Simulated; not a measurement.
# Si2W (I4/mmm): energy less the reference against strain, fitted and tested on a withheld row

System: Si2W (I4/mmm), 2 Si and 1 W in the cell. From the study “Si2W (I4/mmm) under biaxial strain in the (001) plane, that of a and b”.

Method: DFT PBEsol, scalar-relativistic, plane waves, PAW; PAW set soft_1. Settings shared by all rows: cutoff 420 eV. Spin-orbit coupling is left out, which can matter for the heavy elements here. The PAW files were made for PBE; the program adapts parts of them to the functional of the run, but their partial waves stay those of PBE, an approximation that was not tested in this session. Only the zone centre was solved, so an instability at another wavevector cannot show here.

Stress is positive in compression; energies are extrapolated to zero smearing, and E0 is that at rest; the edges not held and the atoms are relaxed in each cell; all runs use 20×20×20 k points and Methfessel-Paxton smearing of 0.2 eV.

Results; the value marked ? is withheld:

| strain (%) | energy less the reference (meV/atom) |
| --- | --- |
| -4 | 77.00 |
| -3 | 42.58 |
| -2 | 18.58 |
| -1 | 4.56 |
| 0 | 0.00 |
| 1 | ? |
| 2 | 17.01 |
| 3 | 37.41 |
| 4 | 64.96 |

Q: Choose a law, fit it, and give the withheld energy less the reference (strain = 1 %).

**Law.** Counted from rest, the energy starts with the square of the strain, and a cubic term holds the first anharmonic part. In symbols, E = c2 x² + c3 x³, x in %, with energy less the reference in meV/atom.

**Fit.** Least squares on 7 rows gives c2 = 4.4386 and c3 = -0.094369.

| strain (%) | computed | fit | computed − fit |
| --- | --- | --- | --- |
| -4 | 77.00 | 77.057 | -0.057 |
| -3 | 42.58 | 42.495 | 0.085 |
| -2 | 18.58 | 18.509 | 0.071 |
| -1 | 4.56 | 4.533 | 0.027 |
| 2 | 17.01 | 16.999 | 0.011 |
| 3 | 37.41 | 37.399 | 0.011 |
| 4 | 64.96 | 64.978 | -0.018 |

The cubic term is negative, so stretching costs less than compression of the same size.

**Prediction.** At strain = 1 % the law predicts 4.344 meV/atom. The computed value is 4.34 meV/atom, within one unit of its last digit of the prediction. The row lies between fitted rows, so this is an interpolation. The miss is of the size of the rounding of the printed values.

Wall times in the study that this comes from, which may hold more runs than are used here (PBEsol, Si2W, 3 atoms, cutoff 420 eV), all on 4 threads of Arm Neoverse V1, shared host:

| run | k-mesh | runs | wall time |
| --- | --- | --- | --- |
| cell relaxation | 18×18×18 | 1 | 23 s |
| cell relaxation | 20×20×20 | 9 | 25 to 40 s each |
| DFPT phonons | 20×20×20 | 9 | 95 s to 1.8 min each |

[Hosts, paths, dates, database ids (printed as entryN), source tags and the programs' standing remarks are cut or masked in the printed files.]
